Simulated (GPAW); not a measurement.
An input for GPAW 26.7.0 (P2Ir (P2_1/c)):

```python
import json
import numpy as np
from gpaw.mpi import world
from gpaw import GPAW

calc = GPAW('gs.gpw').fixed_density(kpts={'size': (4, 4, 4), 'gamma': True},
    nbands=229,
    convergence={'bands': 197},
    update_fermi_level=True,
    txt='nscf.txt')
calc.write('full.gpw', mode='all')
res = {}
kpts = calc.get_ibz_k_points()
res['kpts'] = kpts
res['eigenvalues'] = [calc.get_eigenvalues(kpt=k) for k in range(len(kpts))]
res['n_electrons'] = calc.get_number_of_electrons()

if world.rank == 0:
    with open('result.json', 'w') as f:
        json.dump(res, f, default=lambda x: x.tolist())
```

```sh
mpirun -n 8 gpaw python run.py
```

The stored states that it reads are on a 4×4×4 mesh. Symmetry: P2_1/c, No. 14, monoclinic system. The conventional cell has a = 5.772 Å, b = 5.807 Å, c = 5.872 Å, α = 90.00°, β = 111.25°, γ = 90.00°. Nearest to P lie 1 P at 2.22 Å and 3 Ir at 2.41 to 2.42 Å. Nearest to P lie 1 P at 2.22 Å and 3 Ir at 2.33 to 2.35 Å. Nearest to Ir lie 6 P at 2.33 to 2.42 Å. Farther neighbours are not listed.

Q: How long will it take on 8 MPI ranks of Arm Neoverse V2, shared host, and how much memory?

It took 3.4 min; on shared hardware allow 1.7 min to 6.7 min. Peak host memory was 2.2 GiB.

[Paths, hosts, dates, memory and timing lines, banners, echoed tables and standing remarks are left out of the program output.]

[Logs are printed without paths, hosts, clocks, repeated set-up lines and the standing remarks that a program may print on its own settings, such as how far it seeks lower states.]

[Runs of the session that timed out or met a known fault of the program may be left out.]

[Hosts, paths, dates, database ids (printed as entryN), source tags and the programs' standing remarks are cut or masked in the printed files.]
